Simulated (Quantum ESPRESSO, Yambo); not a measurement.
An input for Yambo 5.3.0 (MoSe2 (R3m)):

```
optics
bss
bse
em1s
dipoles
rim_cut
RandQpts= 1000000
RandGvec= 1 RL
Chimod= "HARTREE"
BSKmod= "SEX"
BSEmod= "resonant"
BSSmod= "d"
BSENGexx= 1 RL
BSENGBlk= 4 Ry
% BSEQptR
 1 | 1 |
%
% BSEBands
 30 | 33 |
%
% BEnRange
 0 | 4 | eV
%
% BDmRange
 0.1 | 0.1 | eV
%
BEnSteps= 81
% BLongDir
 1 | 0 | 0 |
%
% BndsRnXs
 23 | 46 |
%
NGsBlkXs= 4 Ry
% LongDrXs
 1 | 1 | 1 |
%
% KfnQP_E
 0.531 | 1.0 | 1.0 |
%
WRbsWF
FFTGvecs= 47 Ry
```

```sh
OMP_NUM_THREADS=1 mpirun -n 4 yambo -F bse13.in -J bse13,bse12_W -C bse13 > bse13.log
```

The stored states that it reads are on a 10×10×10 mesh. It takes space group R3m (No. 160, trigonal). Conventional cell: a = 3.320 Å, b = 3.320 Å, c = 20.579 Å, α = 90.00°, β = 90.00°, γ = 120.00°. Nearest to Mo lie 6 Se at 2.52 Å. Nearest to Se lie 3 Mo at 2.52 Å. Se has 3 Mo at 2.52 Å nearest. Farther neighbours and most contacts between anions are not listed.

Question: Estimate wall time and host memory on 4 MPI ranks of Arm Neoverse V1, shared host.

It took 6.3 min; on shared hardware allow 3.2 min to 13 min. Peak host memory was 2.6 GiB.

The kernel grows as the square of the matrix size, and full diagonalisation as its cube.

[Paths, hosts, dates, memory and timing lines, banners, echoed tables and standing remarks are left out of the program output.]

[Logs are printed without paths, hosts, clocks, repeated set-up lines and the standing remarks that a program may print on its own settings, such as how far it seeks lower states.]

[Runs of the session that timed out or met a known fault of the program may be left out.]

[Hosts, paths, dates, database ids (printed as entryN), source tags and the programs' standing remarks are cut or masked in the printed files.]

[This study's Quantum ESPRESSO runs used version 7.5.]
